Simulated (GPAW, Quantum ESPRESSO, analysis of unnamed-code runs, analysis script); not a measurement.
**B_Al in AlP (F-43m): levels and formation energies (GPAW)**

Aim: transition levels and formation energies of B_Al in AlP (F-43m), from a cell of 54 host atoms with 1 Al taken out and 1 B put in.

Main program and level: GPAW 26.7.0; GPAW plane-wave PAW DFT, PBEsol.

**1. Set-up**

The cell holds 54 atoms: 26 Al, 27 P and 1 B. Its edges and angles: a = 11.598 Å, b = 11.598 Å, c = 11.598 Å, α = 60.0°, β = 60.0°, γ = 60.0°. It derives from AlP (space group F-43m). Nearest the centre at fractional (0.333, 0.667, 0.667): B35 at 0.00 Å, P30 at 2.37 Å, P34 at 2.37 Å, P18 at 2.37 Å, P36 at 2.37 Å, Al23 at 3.87 Å, Al31 at 3.87 Å, Al5 at 3.87 Å.

Coordinates:

```xyz
54
Lattice="0.0000 8.2014 8.2014 8.2014 0.0000 8.2014 8.2014 8.2014 0.0000" Properties=species:S:1:pos:R:3 pbc="T T T"
Al    0.0000    0.0000    0.0000
P     1.3669    1.3669    1.3669
Al    2.7338    2.7338    0.0000
P     4.1007    4.1007    1.3669
Al    5.4676    5.4676    0.0000
P     6.8345    6.8345    1.3669
Al    2.7338    0.0000    2.7338
P     4.1007    1.3669    4.1007
Al    5.4676    2.7338    2.7338
P     6.8345    4.1007    4.1007
Al    8.2014    5.4676    2.7338
P     9.5683    6.8345    4.1007
Al    5.4676    0.0000    5.4676
P     6.8345    1.3669    6.8345
Al    8.2014    2.7338    5.4676
P     9.5683    4.1007    6.8345
Al   10.9352    5.4676    5.4676
P    12.3020    6.8345    6.8345
Al    0.0000    2.7338    2.7338
P     1.3669    4.1007    4.1007
Al    2.7338    5.4676    2.7338
P     4.1007    6.8345    4.1007
Al    5.4676    8.2014    2.7338
P     6.8345    9.5683    4.1007
Al    2.7338    2.7338    5.4676
P     4.1007    4.1007    6.8345
Al    5.4676    5.4676    5.4676
P     6.8345    6.8345    6.8345
Al    8.2014    8.2014    5.4676
P     9.5683    9.5683    6.8345
Al    5.4676    2.7338    8.2014
P     6.8345    4.1007    9.5683
Al    8.2014    5.4676    8.2014
P     9.5683    6.8345    9.5683
B    10.9352    8.2014    8.2014
P    12.3020    9.5683    9.5683
Al    0.0000    5.4676    5.4676
P     1.3669    6.8345    6.8345
Al    2.7338    8.2014    5.4676
P     4.1007    9.5683    6.8345
Al    5.4676   10.9352    5.4676
P     6.8345   12.3020    6.8345
Al    2.7338    5.4676    8.2014
P     4.1007    6.8345    9.5683
Al    5.4676    8.2014    8.2014
P     6.8345    9.5683    9.5683
Al    8.2014   10.9352    8.2014
P     9.5683   12.3020    9.5683
Al    5.4676    5.4676   10.9352
P     6.8345    6.8345   12.3020
Al    8.2014    8.2014   10.9352
P     9.5683    9.5683   12.3020
Al   10.9352   10.9352   10.9352
P    12.3020   12.3020   12.3020
```

The host's dielectric constants go in as inputs: 8.58 for the electrons alone, 10.80 with the ions, from a response run on this crystal (DFPT, PBEsol, ph.x of Quantum ESPRESSO) at that run's own cell.

The cell's shortest repeat is 11.6 Å.

**2. GPAW: the charge states**

Each charge needs its own total energy at its own relaxed structure. GPAW starts from the structures that Quantum ESPRESSO relaxed in the same cell. A uniform background keeps charged cells neutral.

Method: GPAW plane-wave PAW DFT, PBEsol. One state in full; the table below says how the others differ.

run.py reads:

```python
import numpy as np
from ase.io import read, write
from ase.parallel import parprint, world
from gpaw import GPAW, PW
from gpaw import setup_paths
from ase.optimize import BFGS

setup_paths.insert(0, '.')
atoms = read('POSCAR')
magmoms = np.zeros(len(atoms))
magmoms[[34, 33, 29, 17, 35]] = 1 / 5
atoms.set_initial_magnetic_moments(magmoms)
calc = GPAW(mode=PW(550),
            xc='PBEsol',
            kpts=[[0.25, 0.25, 0.25]],
            charge=-1,
            occupations={'name': 'fermi-dirac', 'width': 0.001, 'fixmagmom': True},
            nbands=117,
            convergence={'density': 1e-05, 'forces': 0.001},
            maxiter=150,
            symmetry='off',
            txt='gpaw.txt')
atoms.calc = calc
opt = BFGS(atoms, trajectory='relax.traj', logfile='-')
done = opt.run(fmax=0.025, steps=80)
parprint('Converged:', done)
energy = atoms.get_potential_energy()
forces = atoms.get_forces()
parprint(f'Energy: {energy:.6f} eV, largest force {np.linalg.norm(forces, axis=1).max():.4f} eV/A')
calc.write('gs.gpw')
write('final.xyz', atoms)
parprint('Moments:', atoms.get_magnetic_moments().round(3))
for s in range(calc.get_number_of_spins()):
    parprint('Levels (eV), spin', s, calc.get_eigenvalues(kpt=0, spin=s)[-16:].round(3))
field = calc.get_electrostatic_potential()
if world.rank == 0:
    np.save('potential.npy', field)
field = calc.get_pseudo_density()
if world.rank == 0:
    np.save('density.npy', field)
field = calc.get_pseudo_density(spin=0) - calc.get_pseudo_density(spin=1)
if world.rank == 0:
    np.save('spin.npy', field)
```

POSCAR reads:

```
Al P  Al P  Al P  Al P  Al P  Al P  Al P  Al P  Al P  Al P  Al P  Al P  Al P  Al P  Al P  Al P  Al P  B  P  Al P  Al P  Al P  Al P  Al P  Al P  Al P  Al P  Al P 
 1.0000000000000000
     0.0000000000000000    8.2013631478790092    8.2013631478790092
     8.2013631478790092    0.0000000000000000    8.2013631478790092
     8.2013631478790092    8.2013631478790092    0.0000000000000000
 Al  P   Al  P   Al  P   Al  P   Al  P   Al  P   Al  P   Al  P   Al  P   Al  P   Al  P   Al  P   Al  P   Al  P   Al  P   Al  P   Al  P   B   P   Al  P   Al  P   Al  P   Al  P   Al  P   Al  P   Al  P   Al  P   Al  P  
   1   1   1   1   1   1   1   1   1   1   1   1   1   1   1   1   1   1   1   1   1   1   1   1   1   1   1   1   1   1   1   1   1   1   1   1   1   1   1   1   1   1   1   1   1   1   1   1   1   1   1   1   1   1
Direct
 -0.0001326642688659 -0.0002061663263032 -0.0002170887195122
  0.0842475885638637  0.0829693988937993  0.0830220786684641
[... 2 atom lines left out ...]
  0.0060504644687063 -0.0086860717475441  0.6685885340016933
[... 12 atom lines left out ...]
  0.1142339278782825  0.7404412782779479  0.7406593342751164
[... 2 atom lines left out ...]
  0.3349414591247257 -0.0085972966838961  0.3394858141181764
[... 3 atom lines left out ...]
  0.3349906435280459  0.3396240084284841 -0.0087926314751369
[... 4 atom lines left out ...]
  0.4067890278992920  0.4479952250943238  0.7403477255139409
  0.3326960567400953  0.6661424599664479 -0.0069425184767300
[... 2 atom lines left out ...]
  0.4067441230040329  0.7405347276201700  0.4477982835869438
  0.3323561812768281  0.6661444187579808  0.6659556110908849
  0.4058777228795403  0.7395059924976499  0.7390377505366257
[... 10 atom lines left out ...]
  0.6576562883112045  0.3396435227874420  0.6685031262961640
[... 3 atom lines left out ...]
  0.6576386272223661  0.6684878506810115  0.3396937896188389
[... 1 atom line left out ...]
  0.6599593606093869  0.6660909462972167  0.6658896608307768
  0.7503643957718205  0.7490871333172024  0.7490783784614653
```

Command:

```sh
> gpaw-setup -f PBEsol Al B P
> OMP_NUM_THREADS=1 mpirun -n 4 gpaw python run.py > stdout
```

Output:

```text
[shortened: banners, details of potentials and solvers, and blank lines are left out]
Input parameters:
  mode=PW(ecut=550.0),
  charge=-1,
  convergence={'density': 1e-05, 'forces': 0.001},
  kpts=KPoints(kpts=array([[0.25, 0.25, 0.25]])),
  maxiter=150,
  nbands=117,
  occupations=Occupations(name='fermi-dirac', width=0.001, fixmagmom=True),
  symmetry=Symmetry(point_group=False, time_reversal=False),
  xc=XC(name='PBEsol')
Atoms  # Å, Bohr magnetons
|    | symbol |         x |         y |         z |    initial magnetic moments |
|  0 |     Al | -0.003471 | -0.002868 | -0.002779 | ( 0.0000,  0.0000,  0.0000) |
[...]
Unit cell  # Å
| periodic |        x |        y |        z |   lengths |    angles |
|      yes | 0.000000 | 8.201363 | 8.201363 | 11.598479 | 60.000000 |
|      yes | 8.201363 | 0.000000 | 8.201363 | 11.598479 | 60.000000 |
|      yes | 8.201363 | 8.201363 | 0.000000 | 11.598479 | 60.000000 |
Number of symmetries: 1
|   | kind |            matrix            |
| 0 |  E   |  1, 0, 0,  0, 1, 0,  0, 0, 1 |
BZ-sampling:
  Number of BZ points: 1
  Number of IBZ points: 1
K-points  # in reciprocal-cell coordinates
|   |                                coordinates |     weight |
| 0 | (  0.25000000,   0.25000000,   0.25000000) | 1.00000000 |
Plane wave coefficients: 32295
Cutoff: 550.0 eV
Spin-components: 2 (collinear spins)
Bands:           117
Projectors:      270
Spin-degeneracy: 1
Datatype:        complex128
Density:
  Valence electrons: 216.0
  Components: 2
  Grid points: [63 63 63]
  Charge: -1.0  # |e|
Potential:
  Grid points: [63 63 63]
species:
  Al:
    valence: 3
[...]
Trust region scale: 1.0
  Backstep threshold: 4.0
  History deletion threshold: 6.0
  Fourier metric: weight=20.0, sigma=0.015
occupation numbers:
  Fixed magnetic moment: 1.000
  Fermi-Dirac:
    width: 0.0010  # eV
poisson solver:
  ecut: 4400.0  # eV
  uniform background charge: -1.0  # electrons
xc functional:
Initialization done in: 8.195 s
convergence criteria:
maximum number of iterations: 150
SCF iterations
|iter     | |      energy | eigst |  dens |force |  magmom |
|iter:   1| | -293.536276 | -0.19 |       |      |  +1.0002|
|iter:   2| | -292.411736 | -1.92 | -0.77 |      |  +1.0001|
|iter:   3| | -286.665988 | -1.27 | -0.80 |      |  +1.0000|
|iter:   4| | -287.362502 | -1.33 | -1.42 |      |  +1.0000|
[...]
|iter:  14| | -286.260736c| -7.60c| -4.46 |      |  +1.0000|
|iter:  15| | -286.260736c| -7.66c| -4.73 |      |  +1.0000|
|iter:  16| | -286.260736c| -8.29c| -5.14c|      |  +1.0000|
|iter:  17| | -286.260736c| -8.60c| -5.42c|-3.67c|  +1.0000|
Converged in 17 steps
[...]
Energy contributions relative to reference atoms: (reference = -422755.255302)
Energy contributions:
  Kinetic:         377.548443
  Coulomb:        -318.221164
  Zero:             -0.521288
  External:          0.000000
  Xc:             -345.066727
  Entropy:          -0.000000
[...]
Free energy:    -286.260736
  Extrapolated:   -286.260736
[...]
Total magnetic moment: (0.000000, 0.000000, 1.000000)
Local magnetic moments
|        x |        y |         z |
| 0.000000 | 0.000000 |  0.000519 |  # Al   0
[...]
Fermi levels: 6.019, 5.591
[...]
| band index |      eig [eV] | occ [0-1] |      eig [eV] | occ [0-1] |
|          0 |        -7.412 |     1.000 |        -7.378 |     1.000 |
[...]
Gap: 0.163 eV
[...]
Forces  # eV/Ang
|        x |        y |        z |
|  0.00844 |  0.00130 |  0.00155 |  # Al   0
[key lines of the parts left out:]
dipole moment: (103.743384, 56.017570, 56.153714)  # |e|*Ang
```

Elapsed: 3.1 min, on 4 MPI ranks of Arm Neoverse V1, shared host; peak memory 2.6 GiB.

The runs, on 4 MPI ranks of Arm Neoverse V1, shared host:

| charge | moment held (μB) | k-points | occupations | outcome | force calls | largest force component (eV/Å) | time |
| --- | --- | --- | --- | --- | --- | --- | --- |
| 0 | no spin | one point at (¼, ¼, ¼) | 0.001 eV wide | converged | 3 | 0.012 | 2.7 min |
| 0 | no spin | 2×2×2 shifted by half a step | 0.001 eV wide | converged | 1 | 0.085 | 15 min |
| −1 | 1 | one point at (¼, ¼, ¼) | 0.001 eV wide | converged | 1 | 0.018 | 3.1 min |
| −1 | 1 | 2×2×2 shifted by half a step | 0.001 eV wide | converged | 1 | 0.20 | 22 min |
| +1 | 1 | one point at (¼, ¼, ¼) | 0.01 eV wide | converged | 3 | 0.0085 | 6.1 min |
| +1 | 1 | 2×2×2 shifted by half a step | 0.01 eV wide | converged | 1 | 0.083 | 22 min |

**3. Corrections and levels**

A charged cell interacts with its periodic copies and the background. The energy of a point charge, screened by the host's static dielectric constant, removes the leading part. The potential at far atoms (Gaussian weight of 0.7 Å), less the host's and less the model's, gives a shift, which enters times the charge.

The host is the defect-free supercell at the same k-points; band edges come from the unit cell, dense mesh. Chemical potentials: Al (fcc), B (alpha-rhombohedral (B12)) and P (black phosphorus), in the same program.

GPAW, by state, in eV:

| charge | moment (μB) | energy over the host, electrons at the valence top | point-charge term | shift at far sites | its spread | correction |
| --- | --- | --- | --- | --- | --- | --- |
| 0 | 0 | -1.240 | 0.000 | -0.009 | 0.018 | 0.000 |
| −1 | 1 | 0.450 | 0.186 | 0.062 | 0.017 | 0.124 |
| +1 | 1 | -1.103 | 0.186 | -0.087 | 0.024 | 0.099 |

Potentials at atomic sites for charge −1, some of the atoms:

| atom | distance from the model charge, at the starting site (Å) | potential less the host's (eV) | point-charge model (eV) |
| --- | --- | --- | --- |
| P36 | 2.062 | -0.145 | 0.285 |
| P18 | 2.075 | -0.216 | 0.281 |
| Al25 | 3.779 | -0.020 | 0.017 |
| Al21 | 3.781 | -0.019 | 0.017 |
| Al13 | 3.782 | -0.019 | 0.017 |
| Al33 | 3.795 | -0.024 | 0.016 |
| P8 | 4.521 | 0.003 | -0.027 |
| P28 | 4.528 | -0.018 | -0.027 |
| P52 | 4.533 | -0.046 | -0.028 |
| P22 | 4.534 | -0.046 | -0.028 |
| Al1 | 5.464 | -0.035 | -0.063 |
| Al7 | 5.469 | -0.014 | -0.063 |
| P24 | 5.949 | 0.027 | -0.052 |
| P20 | 5.953 | 0.017 | -0.052 |
| Al49 | 6.693 | 0.001 | -0.063 |
| Al9 | 6.695 | -0.004 | -0.063 |
| P44 | 7.098 | -0.002 | -0.077 |
| P38 | 7.099 | -0.015 | -0.077 |

Levels between the charges obtained, the lowest state of each, in eV from the valence top:

| level | corrected | uncorrected |
| --- | --- | --- |
| (+1/0) | -0.236 | -0.137 |
| (0/−1) | 1.814 | 1.690 |

Limit set by the element alone; other compounds of these elements are not counted. Chemical potentials from the elements' reference states: Al 0.00 eV, P -1.14 eV, B 0.00 eV. Formation energies (Al-rich), with the Fermi level at the valence top and at the conduction bottom (gap 1.45 eV):

| charge | at valence top (eV) | at conduction bottom (eV) | correction included (eV) |
| --- | --- | --- | --- |
| +1 | 1.99 | 3.43 | 0.10 |
| 0 | 1.75 | 1.75 | 0.00 |
| −1 | 3.57 | 2.12 | 0.12 |

Fermi level (eV), lowest formation energy (eV) and a bar from the least value:
```
     0.00       1.75 
     0.13       1.75 
     0.26       1.75 
     0.39       1.75 
     0.53       1.75 
     0.66       1.75 
     0.79       1.75 
     0.92       1.75 
     1.05       1.75 
     1.18       1.75 
     1.31       1.75 
     1.45       1.75
```

Limit set by the element alone; other compounds of these elements are not counted. Chemical potentials from the elements' reference states: P 0.00 eV, Al -1.14 eV, B 0.00 eV. Formation energies (P-rich), with the Fermi level at the valence top and at the conduction bottom (gap 1.45 eV):

| charge | at valence top (eV) | at conduction bottom (eV) | correction included (eV) |
| --- | --- | --- | --- |
| +1 | 0.85 | 2.29 | 0.10 |
| 0 | 0.61 | 0.61 | 0.00 |
| −1 | 2.42 | 0.98 | 0.12 |

Fermi level (eV), lowest formation energy (eV) and a bar from the least value:
```
     0.00       0.61 
     0.13       0.61 
     0.26       0.61 
     0.39       0.61 
     0.53       0.61 
     0.66       0.61 
     0.79       0.61 
     0.92       0.61 
     1.05       0.61 
     1.18       0.61 
     1.31       0.61 
     1.45       0.61
```

**4. Outcome**

```yaml
gap_of_the_host: 1.45 eV
formation_energy_at_charge_0_fermi_level_at_the_valence_top_the_exchanged_atoms_from_their_elements: 1.75 eV
```

With GPAW, B_Al has no stable level inside the gap between charges −1 and +1 (the lowest state changes at (+1/0) -0.24 and (0/−1) 1.81 eV), in a gap of 1.45 eV. The largest correction, 0.124 eV at charge −1, is 0.186 eV from the point charge and -0.063 eV from the shift. Of the steps between neighbouring charges, (+1/0) (-0.24 eV) and (0/−1) (1.81 eV) lie outside the gap. Where such a step puts a carrier into a host band, it costs more at these k-points than at the band edge (no band-filling term is applied), and its value means little; where the carrier stays bound, the too small gap or a large relaxation puts the step outside. At charge +1 the farther half of the atoms holds 50 % of the site moments, so the unpaired carrier is spread over the cell. At charge −1 the highest filled level, taken at these k-points, reaches the height of the host's conduction bottom or passes it, so a bound state there is at best a resonance with the band. At charge +1 the lowest empty level stands within 0.1 eV of the host's valence top or under it, so that hole isn't clearly bound. At the relaxations' single k-point the defect-free supercell missed the unit cell's energy by 0.09 eV an atom, so the energies were taken again on a 2×2×2 mesh, where forces reach 0.20 eV/Å: the structures are not quite minima there. The foreign element is taken from its own standard phase; compounds that it forms with the host's elements would lower its chemical potential, for oxides and fluorides by several eV, and raise these energies as much. Limits: PBEsol makes the gap too small and tends to spread out bound carriers; force components of up to 0.20 eV/Å remain in a run at the final settings.

[Logs are printed without paths, hosts, clocks, repeated set-up lines and the standing remarks that a program may print on its own settings, such as how far it seeks lower states.]

[Hosts, paths, dates, database ids (printed as entryN), source tags and the programs' standing remarks are cut or masked in the printed files.]

[Where a table of states has a column of steps, it counts the stored structures, which are thinned; the runs took as many ionic steps or more.]

[For some hosts the program warned that the k-mesh of the response run may be too coarse for force constants and the static dielectric constant; such warnings are not shown here.]

[This study's Quantum ESPRESSO runs used version 7.5.]
